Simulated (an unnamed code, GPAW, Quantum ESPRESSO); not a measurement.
**Angle-resolved view of monolayer PbSnS2**

How far below the vacuum do the levels of monolayer PbSnS2 lie, and where along the normal do they sit?

Calculated with the unnamed code, Quantum ESPRESSO 7.5 and GPAW 26.7.0; DFT, PBEsol, plane-wave PAW, default files, scalar-relativistic, in the first sound run; inputs show where later runs differ.

**1. The structure**

The structure is triclinic, space group P1 (No. 1). The conventional cell has a = 4.177 Å, b = 4.228 Å, c = 17.071 Å, α = 92.66°, β = 94.34°, γ = 90.06°. Pb has 5 S at 2.71 to 3.10 Å nearest. Nearest to Pb lie 5 S at 2.69 to 3.04 Å. Nearest to Sn lie 3 S at 2.63 to 2.75 Å. Nearest to Sn lie 5 S at 2.60 to 3.03 Å. Nearest to S lie 1 Pb at 2.71 Å and 4 Sn at 2.93 to 3.03 Å. S has 1 Sn at 2.63 Å and 4 Pb at 2.93 to 3.04 Å nearest. Farther neighbours and most contacts between anions are not listed.

**2. The crystal that the slab is cut from**

The crystal itself, as given and without relaxation, is the reference for what the surface changes.

The input, input.yaml:

```yaml
crystal:
  lattice:
    - [4.1767216321, 0.0, 0.0]
    - [-0.0043382681, 4.2278153711, 0.0]
    - [-1.2924348832, -0.7935615281, 17.0035196015]
  atoms:
    - { symbol: Pb, position: [0.223195, 0.89096, 0.413836] }
    - { symbol: Pb, position: [0.329448, 0.617022, 0.759121] }
    - { symbol: Sn, position: [0.776416, 0.134406, 0.587745] }
    - { symbol: Sn, position: [0.674885, 0.386714, 0.24436] }
    - { symbol: S, position: [0.169541, 0.896984, 0.254998] }
    - { symbol: S, position: [0.826722, 0.098638, 0.741706] }
    - { symbol: S, position: [0.715924, 0.421595, 0.397298] }
    - { symbol: S, position: [0.283868, 0.553683, 0.600937] }
kpoints:
  mp_grid: { grid: [6, 6, 2] }
scf:
  occupations: { method: fermi_dirac, width: 0.02 }
  n_extra_bands: 4
hamiltonian:
  xc: pbesol
  pseudopotentials: { kind: paw }
output:
  forces: true
  stress: true
```

The run is started by

```sh
dft run input.yaml --threads 4 --pin off --max-ram 12288MiB --backend cpu --events-out ev --progress --plain --runs-dir out
```

Numbers of over 12 decimals in the logs are rounded to 6 here.

Output:

```text
scf.n_extra_bands = 4 over 40 filled bands (N_el = 80.0): the run solves 44 bands
Engine: dft, x86_64-unknown-linux-gnu
Pseudopotentials: kind: paw
Pseudopotential: Pb, paw, valence charge 14, recommended cutoff 420 eV (normal), Pb.paw
Pseudopotential: Sn, paw, valence charge 14, recommended cutoff 420 eV (normal), Sn.paw
Pseudopotential: S, paw, valence charge 6, recommended cutoff 420 eV (normal), S.paw
Functional definition: PBEsol
  exchange = pbesol_x
  correlation = pbesol_c
Crystal: 8 atoms, lattice volume = 300.255 Å³
Basis set: ecut = 420 eV, 5799 PW (Γ), exchange–correlation on 60×60×240 points (8 copies of the dense FFT grid, shifted against one another)
Bands: 44, of which v1, the nominal top of the filled ones, is band 40 counted from 1 (39 counted from 0)
Symmetry: 1 space group operations
Space group: P1 (ITA 1), of the structure as read, at distance tolerance 6.7e-5 Å
k-points: 40 of 72 (time reversal used)
Non-local potential: Pb, projectors of the file, l = 0: 2, l = 1: 2, l = 2: 2, l = 3: 2
Non-local potential: Sn, projectors of the file, l = 0: 2, l = 1: 2, l = 2: 2, l = 3: 2
Non-local potential: S, projectors of the file, l = 0: 2, l = 1: 2, l = 2: 2
PAW form: soft (Blöchl's): semilocal exchange-correlation on the pseudo side does not see the compensation charge
PAW frozen core: Pb, regenerated for the run's functional, and the local potential with it (the file was generated under x = pbe(κ = 0.804, μ = 0.219515), c = pbe(β = 0.066725))
PAW frozen core: Sn, regenerated for the run's functional, and the local potential with it (the file was generated under x = pbe(κ = 0.804, μ = 0.219515), c = pbe(β = 0.066725))
PAW frozen core: S, regenerated for the run's functional, and the local potential with it (the file was generated under x = pbe(κ = 0.804, μ = 0.219515), c = pbe(β = 0.066725))
PAW one-centre angular grid: Pb, 590 points (default); XC on 64 Gauss nodes
PAW one-centre angular grid: Sn, 590 points (default); XC on 64 Gauss nodes
PAW one-centre angular grid: S, 110 points (default); XC on 64 Gauss nodes
Initial density: superposition of atomic densities (neutral atoms: chi_scale 0, normalization atom), corrected by the library's trained network
Initial wavefunctions: pseudopotential atomic-orbital guess
Functional: x = pbesol(κ = 0.804, μ = 0.123457), c = pbesol(β = 0.046)
SCF iter   1: F=—  HF=-38952.591138 eV  |F-HF|=—  |Δ(HF+E_count)|=         —  Δρ=3.79e-3  dr2=1.82e-1  ethr=1.77e-3  ⟨swp⟩=7.2  Hψ=7940  notcnv=0
preconditioner: auto → Resta (q_TF=auto, 2.189 Å⁻¹)  ε∞=2.8  [insulator: Δε(μ)=1.325 eV  Ē_g=14.239 eV  σ=0.020 eV  W_gap=1.00  n_scr=58 (ndim 8)  ℏωp=19.2 eV  f_vac=0.289  D(μ)=0.00/eV (n_scr^D=0)  ε∞_Penn≈2.8  vacuum switching on, ρ_ref=1.5e-2 e/Å³]
SCF iter   2: F=—  HF=-38952.550612 eV  |F-HF|=—  |Δ(HF+E_count)|=   4.05e-2  Δρ=1.43e-3  dr2=1.40e-2  ethr=2.28e-4  ⟨swp⟩=3.1  Hψ=2768  notcnv=0
SCF iter   3: F=—  HF=-38952.547644 eV  |F-HF|=—  |Δ(HF+E_count)|=   2.97e-3  Δρ=6.62e-4  dr2=3.62e-3  ethr=1.76e-5  ⟨swp⟩=3.3  Hψ=3144  notcnv=0
SCF iter   4: F=—  HF=-38952.547393 eV  |F-HF|=—  |Δ(HF+E_count)|=   2.51e-4  Δρ=3.49e-4  dr2=2.43e-3  ethr=4.52e-6  ⟨swp⟩=2.1  Hψ=2387  notcnv=0
SCF iter   5: F=—  HF=-38952.547152 eV  |F-HF|=—  |Δ(HF+E_count)|=   2.40e-4  Δρ=1.45e-4  dr2=1.01e-4  ethr=3.03e-6  ⟨swp⟩=2.0  Hψ=2162  notcnv=0
SCF iter   6: F=—  HF=-38952.547179 eV  |F-HF|=—  |Δ(HF+E_count)|=   2.69e-5  Δρ=4.37e-5  dr2=6.77e-6  ethr=1.27e-7  ⟨swp⟩=2.0  Hψ=2395  notcnv=0
SCF iter   7: F=—  HF=-38952.547222 eV  |F-HF|=—  |Δ(HF+E_count)|=   4.28e-5  Δρ=1.37e-5  dr2=1.13e-6  ethr=8.46e-9  ⟨swp⟩=2.0  Hψ=2439  notcnv=0
SCF iter   8: F=—  HF=-38952.547223 eV  |F-HF|=—  |Δ(HF+E_count)|=   6.29e-7  Δρ=4.39e-6  dr2=1.70e-7  ethr=1.41e-9  ⟨swp⟩=2.0  Hψ=2459  notcnv=0
SCF iter   9: F=-38952.547223 eV  HF=-38952.547223 eV  |F-HF|=8.46e-9  |Δ(HF+E_count)|=   2.57e-8  Δρ=1.82e-6  dr2=2.21e-8  ethr=1.25e-10  ⟨swp⟩=4.9  Hψ=6376  notcnv=0
SCF 1 converged in 9 iterations: F = -38952.547223 eV  dr2 = 2.21e-8
  greatest PAW one-centre occupation: 0.993 electrons in one spin orbital (limit 2), on the Sn atom at site 3 (counted from 0), in its partial waves of l = 2
SCF converged after 9 iterations
Free energy (F): -38952.547223 eV
Harris-Foulkes:  -38952.547223 eV  (|F-HF|=8.46e-9)
Internal energy: -38952.547223 eV  (E = F + TS)
E sigma→0 (E₀):  -38952.547223 eV
Fermi energy:    4.482753 eV
--- Per-component energies (eV) ---
  E_band       = -644.562053
  E_kinetic    = 1366.910122
  E_local      = -15082.770118  (includes V_loc(G=0)·N_el)
  E_nonlocal   = 757.035197
  E_hartree    = 7252.276716
  E_xc         = -1579.770518
  E_vxc        = -806.025960  (∫ρ·V_xc dr)
  E_paw        = -30968.734208  (= ΣΔE_a)
  E_vpaw       = -1384.257550  (= ΣTr[D̂ρ^β])
  E_aug_tail   = 0.000099  (compensation charges beyond the density's cutoff)
  E_ewald      = -698.436223
  E_core_change = 0.941710  (= ΣΔE_core)
  E_smearing   = -0.000000  (= −TS)
  E_closure    = -0.000000  (closes the sum)
  Σ components = -38952.547223   (vs F -38952.547223, Δ=0.00e0)
--- Forces (eV/Å), atoms counted from 1 ---
  atom   1  Pb    -0.00021672     0.01646153    -0.18168453
  atom   2  Pb     0.00113046     0.06358621    -0.31357945
  atom   3  Sn     0.00988739     0.02522472     0.15501359
  atom   4  Sn     0.03013297    -0.07452496     0.30813562
  atom   5  S     -0.02559394     0.05072943     0.10839512
  atom   6  S     -0.00107752    -0.05396517    -0.10010016
  atom   7  S     -0.00453498     0.01231903    -0.06479298
  atom   8  S     -0.00972815    -0.03983251     0.08864362
  max |Σ_I F_I| component: 3.08e-5 eV/Å
--- Stress (GPa, compression-positive) ---
       -1.990369       0.003424      -0.009185
        0.003424      -1.989137       0.050312
       -0.009185       0.050312      -1.523936
  P = ⅓ Tr σ = -1.8345 GPa (-18.345 kbar)
```

Wall time 5.1 s (4 threads of Intel Xeon 6975P-C (Granite Rapids), shared host); peak memory 0.88 GiB; 19 s of CPU time.

Numbers from this step:

```yaml
free_energy: -38952.5472 eV
fermi_energy: 4.483 eV
gap_by_band_count: 1.118 eV
symmetry_operations: 1
pressure: -1.834 GPa
```

Forces of up to 0.32 eV/Å remain, so this geometry is not at rest at this level. At -1.8 GPa the cell is away from the equilibrium volume of this level: left free, it would shrink.

**3. Relaxing the atoms**

System of this step: SnPbS2. The cell holds 4 atoms: 1 Pb, 2 S and 1 Sn. Its edges and angles: a = 4.177 Å, b = 4.228 Å, c = 17.882 Å, α = 90.0°, β = 90.0°, γ = 90.1°. It derives from SnPbS2. How the cell was made: sheets cut from a layered crystal; 1 sheet. Regions: L1, 2 atoms (1 S and 1 Pb); L2, 2 atoms (1 Sn and 1 S). Vacuum lies along c.

Levels and vacuum steps follow bond lengths, so the atoms are relaxed first. A dipole correction cancels the field between unlike faces. A dispersion term is on.

The input, input.yaml:

```yaml
crystal:
  lattice:
    - [4.176721632, 0.0, 0.0]
    - [-0.004338268, 4.227815371, 0.0]
    - [0.0, 0.0, 17.881688488]
  atoms:
    - { symbol: Pb, position: [0.095057883, 0.813282926, 0.580576521] }
    - { symbol: S, position: [0.592907587, 0.347022111, 0.564850701] }
    - { symbol: S, position: [0.090585306, 0.84912084, 0.429539048] }
    - { symbol: Sn, position: [0.599223178, 0.340847594, 0.419423479] }
kpoints:
  mp_grid: { grid: [6, 6, 1] }
scf:
  occupations: { method: fermi_dirac, width: 0.02 }
  n_extra_bands: 8
hamiltonian:
  xc: pbesol
  pseudopotentials: { kind: paw }
  dispersion: d3bj
output:
  forces: true
  write_potential: true
  volumetric_format: []
efield:
  axis: 3
  dipole_correction: true
relax:
  f_tol: 0.03
  max_steps: 45
```

Output:

```text
[...]
Crystal: 4 atoms, lattice volume = 315.762 Å³
Basis set: ecut = 420 eV, 6109 PW (Γ), exchange–correlation on 60×60×240 points (8 copies of the dense FFT grid, shifted against one another)
Bands: 28, of which v1, the nominal top of the filled ones, is band 20 counted from 1 (19 counted from 0)
Symmetry: 1 space group operations
[...]
k-points: 20 of 36 (time reversal used)
[...]
SCF iter   1: F=—  HF=-19476.839559 eV  |F-HF|=—  |Δ(HF+E_count)|=         —  Δρ=2.67e-3  dr2=8.34e-2  ethr=1.77e-3  p=0.093 e·Å  D=5.30e-2 V/Å  ΔV_dip=-0.95 eV  dr2_dipole=1.60e-2  V_vac-E_F(+/−)=3.42/4.37 eV  ⟨swp⟩=8.3  Hψ=3237  notcnv=0
efield: sawtooth ramp at fractional position 0.9500 (placed from the atoms, in the widest stretch of the axis that holds none; the zero of the levels goes with the place), width 0.1000; the density the first Hamiltonian is built on has a dipole p = 0.093 e·Å; the dipole correction subtracts the counter field D = 5.30e-2 V/Å, which shifts the + side's vacuum level by -0.95 eV against the − side's; the planar-averaged density in the ramp window peaks in size at 8.7e-6 e/Å³
[...]
SCF iter   2: F=—  HF=-19476.847599 eV  |F-HF|=—  |Δ(HF+E_count)|=   8.04e-3  Δρ=2.30e-3  dr2=1.46e-1  ethr=2.09e-4  p=0.021 e·Å  D=1.22e-2 V/Å  ΔV_dip=-0.22 eV  dr2_dipole=5.23e-2  V_vac-E_F(+/−)=3.80/4.02 eV  ⟨swp⟩=3.2  Hψ=1080  notcnv=0  defer=57
[...]
SCF iter   6: F=-19476.824849 eV  HF=-19476.824847 eV  |F-HF|=2.27e-6  |Δ(HF+E_count)|=   2.12e-5  Δρ=3.86e-5  dr2=5.91e-6  ethr=5.63e-8  p=0.072 e·Å  D=4.13e-2 V/Å  ΔV_dip=-0.74 eV  dr2_dipole=3.72e-8  V_vac-E_F(+/−)=3.28/4.02 eV  ⟨swp⟩=11.8  Hψ=4888  notcnv=0
SCF 1 converged in 6 iterations: F = -19476.824849 eV  dr2 = 5.91e-6
[...]
relax step   1: F+E_penalty+E_count = -19476.82484910 eV  Δ(F+E_penalty+E_count) = +0.000e0 eV  max|allowed force component| = 5.278e-1 eV/Å  Δτ_max = 0.0000 Å  (6 SCF iters, dr2 threshold 2.25e-5 eV, accepted)
[...]
iter 1 solved again at ethr=1.70e-4 eV; its pass at ethr=3.10e-3 eV (dr2=6.80e-2 eV) is discarded
SCF iter   1: F=—  HF=-19476.850645 eV  |F-HF|=—  |Δ(HF+E_count)|=         —  Δρ=3.15e-3  dr2=6.70e-2  ethr=1.70e-4  p=0.072 e·Å  D=4.13e-2 V/Å  ΔV_dip=-0.74 eV  dr2_dipole=9.52e-3  V_vac-E_F(+/−)=3.31/4.05 eV  ⟨swp⟩=2.0  Hψ=2927  notcnv=0  defer=44
efield: sawtooth ramp at fractional position 0.9500 (handed on by an earlier solve), width 0.1000; the density the first Hamiltonian is built on has a dipole p = 0.072 e·Å; the dipole correction subtracts the counter field D = 4.13e-2 V/Å, which shifts the + side's vacuum level by -0.74 eV against the − side's; the planar-averaged density in the ramp window peaks in size at 2.4e-7 e/Å³
[...]
SCF iter   2: F=—  HF=-19476.848798 eV  |F-HF|=—  |Δ(HF+E_count)|=   1.85e-3  Δρ=2.40e-3  dr2=8.11e-2  ethr=1.67e-4  p=0.015 e·Å  D=8.65e-3 V/Å  ΔV_dip=-0.15 eV  dr2_dipole=2.48e-2  V_vac-E_F(+/−)=3.85/4.01 eV  ⟨swp⟩=3.4  Hψ=1020  notcnv=0  defer=44
[...]
SCF iter   6: F=-19476.837121 eV  HF=-19476.837120 eV  |F-HF|=9.52e-7  |Δ(HF+E_count)|=   1.77e-5  Δρ=2.59e-5  dr2=1.84e-6  ethr=4.35e-8  p=0.045 e·Å  D=2.56e-2 V/Å  ΔV_dip=-0.46 eV  dr2_dipole=3.61e-9  V_vac-E_F(+/−)=3.68/4.14 eV  ⟨swp⟩=11.9  Hψ=4628  notcnv=0
SCF 2 converged in 6 iterations: F = -19476.837121 eV  dr2 = 1.84e-6
  Residual-converged pass: ⟨swp⟩=1.0  Hψ=640  notcnv=0  max |occ|·‖R‖ = 7.0e-9 eV (tolerance 1.0e-8 eV)  dr2=1.84e-6  dr2_onsite=8.83e-8  max |Δocc| = 1.7e-27
relax step   2: F+E_penalty+E_count = -19476.83712126 eV  Δ(F+E_penalty+E_count) = -1.227e-2 eV  max|allowed force component| = 5.694e-1 eV/Å  Δτ_max = 0.1601 Å  (6 SCF iters, dr2 threshold 1.74e-5 eV, accepted)
SCF iter   1: F=—  HF=-19476.866425 eV  |F-HF|=—  |Δ(HF+E_count)|=         —  Δρ=1.93e-3  dr2=2.50e-2  ethr=5.79e-4  p=0.045 e·Å  D=2.56e-2 V/Å  ΔV_dip=-0.46 eV  dr2_dipole=4.00e-3  V_vac-E_F(+/−)=3.66/4.12 eV  ⟨swp⟩=5.0  Hψ=1932  notcnv=0  defer=12
[...]
SCF iter   5: F=-19476.861301 eV  HF=-19476.861298 eV  |F-HF|=3.11e-6  |Δ(HF+E_count)|=   2.15e-5  Δρ=7.89e-5  dr2=1.19e-5  ethr=5.07e-8  p=0.062 e·Å  D=3.54e-2 V/Å  ΔV_dip=-0.63 eV  dr2_dipole=1.21e-7  V_vac-E_F(+/−)=3.45/4.08 eV  ⟨swp⟩=10.8  Hψ=4821  notcnv=0
SCF 3 converged in 5 iterations: F = -19476.861301 eV  dr2 = 1.19e-5
relax step   3: F+E_penalty+E_count = -19476.86130064 eV  Δ(F+E_penalty+E_count) = -2.418e-2 eV  max|allowed force component| = 8.774e-2 eV/Å  Δτ_max = 0.0862 Å  (5 SCF iters, dr2 threshold 2.03e-5 eV, accepted)
[...]
relax step   4: F+E_penalty+E_count = -19476.87217217 eV  Δ(F+E_penalty+E_count) = -1.087e-2 eV  max|allowed force component| = 9.907e-2 eV/Å  Δτ_max = 0.0789 Å  (7 SCF iters, accepted)
SCF iter   1: F=—  HF=-19476.879279 eV  |F-HF|=—  |Δ(HF+E_count)|=         —  Δρ=1.16e-3  dr2=5.65e-3  ethr=1.19e-4  p=0.063 e·Å  D=3.62e-2 V/Å  ΔV_dip=-0.65 eV  dr2_dipole=4.28e-5  V_vac-E_F(+/−)=3.43/4.08 eV  ⟨swp⟩=5.4  Hψ=1905  notcnv=0  defer=53
[...]
SCF iter   7: F=-19476.877908 eV  HF=-19476.877908 eV  |F-HF|=6.44e-9  |Δ(HF+E_count)|=   1.84e-7  Δρ=3.47e-6  dr2=3.47e-8  ethr=2.50e-10  p=0.065 e·Å  D=3.72e-2 V/Å  ΔV_dip=-0.67 eV  dr2_dipole=1.67e-10  V_vac-E_F(+/−)=3.43/4.09 eV  ⟨swp⟩=10.0  Hψ=3738  notcnv=0
SCF 5 converged in 7 iterations: F = -19476.877908 eV  dr2 = 3.47e-8
relax step   5: F+E_penalty+E_count = -19476.87790846 eV  Δ(F+E_penalty+E_count) = -5.736e-3 eV  max|allowed force component| = 8.594e-3 eV/Å  Δτ_max = 0.0635 Å  (7 SCF iters, accepted)
NSCF: frozen V_eff on 20 k-points
the band table was solved once a step of the walk had ended and its energy, with any forces and stress, was formed, with the checks that follow a solve (3585 applications of the Hamiltonian). They found nothing against the state; the energy, forces and stress were not computed again (output.eigenvalues in the input reference)
SCF converged after 7 iterations
Free energy (F): -19476.877908 eV
[...]
Internal energy: -19476.877908 eV  (E = F + TS)
E sigma→0 (E₀):  -19476.877908 eV
Fermi energy:    0.180308 eV
Dipole field:    D = 0.037246 V/Å  (p = 0.064994 e·Å, saw-weighted, corrected)
Work function:   Φ+ = 3.4269 eV   Φ− = 4.0930 eV
Levels:          The Fermi level and band energies are counted from a zero that moves with the ramp; work functions are not
[...]
--- Forces (eV/Å), atoms counted from 1 ---
  atom   1  Pb    -0.00052685    -0.00296853    -0.00507604
  atom   2  S      0.00060598    -0.00844737     0.00808840
  atom   3  S      0.00247024     0.00729586     0.00557584
  atom   4  Sn    -0.00255143     0.00412148    -0.00859560
  max |Σ_I F_I| component: 7.40e-6 eV/Å
--- Band table (eV; the first three rows and the last of 20) ---
  k-point 0: bands = [... 16 lower, -3.5547, -2.3767, -2.2599, -0.9625, 1.2111, 3.0295, 3.3008, 4.0549, ... 4 higher]
  k-point 1: bands = [... 16 lower, -3.2244, -2.2546, -1.7732, -1.0735, 1.3798, 2.5641, 3.2896, 3.3964, ... 4 higher]
  k-point 2: bands = [... 16 lower, -2.6444, -2.0520, -1.5174, -0.7502, 1.1036, 1.9301, 2.2899, 2.3380, ... 4 higher]
  k-point 19: bands = [... 16 lower, -3.7573, -3.7157, -2.3055, -2.1209, 3.2540, 3.2928, 4.0810, 4.1287, ... 4 higher]
--- Relaxed structure (5 steps of the walk, 5 accepted, 0 SCFs on fresh bases) ---
  F+E_penalty+E_count = -19476.87790846 eV   max|allowed force component| = 8.594e-3 eV/Å
  atoms:
    - { symbol: Pb, position: [0.095056, 0.823092, 0.576863] }
    - { symbol: S, position: [0.593758, 0.356740, 0.565241] }
    - { symbol: S, position: [0.093260, 0.871371, 0.430124] }
    - { symbol: Sn, position: [0.595700, 0.299070, 0.422161] }
```

The job ended after 8.3 s (4 threads; peak memory 0.7 GiB; 31 s of CPU time).

The steps of the relaxation:

| step | energy less that of the first step (eV) | largest force component (eV/Å) |
| --- | --- | --- |
| 1 | 0.0000 | 0.5278 |
| 2 | -0.0123 | 0.5694 |
| 3 | -0.0365 | 0.0877 |
| 4 | -0.0473 | 0.0991 |
| 5 | -0.0531 | 0.0086 |

The atoms that moved most (Å):

| atom | dx | dy | dz | length |
| --- | --- | --- | --- | --- |
| Sn4 | -0.015 | -0.177 | 0.049 | 0.184 |
| S3 | 0.011 | 0.094 | 0.010 | 0.095 |
| Pb1 | 0.000 | 0.041 | -0.066 | 0.078 |
| S2 | 0.004 | 0.041 | 0.007 | 0.042 |

Final coordinates:

```cif
data_structure
_symmetry_space_group_name_H-M 'P 1'
_symmetry_Int_Tables_number 1
_cell_length_a 4.1767
_cell_length_b 4.2278
_cell_length_c 17.8817
_cell_angle_alpha 90.000
_cell_angle_beta 90.000
_cell_angle_gamma 90.059
_cell_volume 315.76
loop_
_atom_site_label
_atom_site_type_symbol
_atom_site_fract_x
_atom_site_fract_y
_atom_site_fract_z
_atom_site_occupancy
Pb1 Pb 0.09506 0.82309 0.57686 1
S2 S 0.59376 0.35674 0.56524 1
S3 S 0.09326 0.87137 0.43012 1
Sn4 Sn 0.59570 0.29907 0.42216 1
```

Numbers from this step:

* free energy: -19476.8779 eV
* Fermi energy: 0.1803 eV
* gap on the k-mesh: 1.716 eV
* ionisation potential, upper face: 4.283 eV
* upper vacuum level less the lowest empty level (Kohn–Sham affinity): 2.567 eV
* ionisation potential, lower face: 4.949 eV

The relaxation ends 13 meV an atom lower, with a largest force component of 0.0086 eV/Å.

(Part 1 of 8 ends here.)

[Logs are printed without paths, hosts, clocks, repeated set-up lines and the standing remarks that a program may print on its own settings, such as how far it seeks lower states.]

[Hosts, paths, dates, database ids (printed as entryN), source tags and the programs' standing remarks are cut or masked in the printed files.]

[Maps of the electrostatic potential energy from the unnamed code leave out the sawtooth potential of an applied field or a dipole correction, so their vacuum need not be flat; work functions include it.]
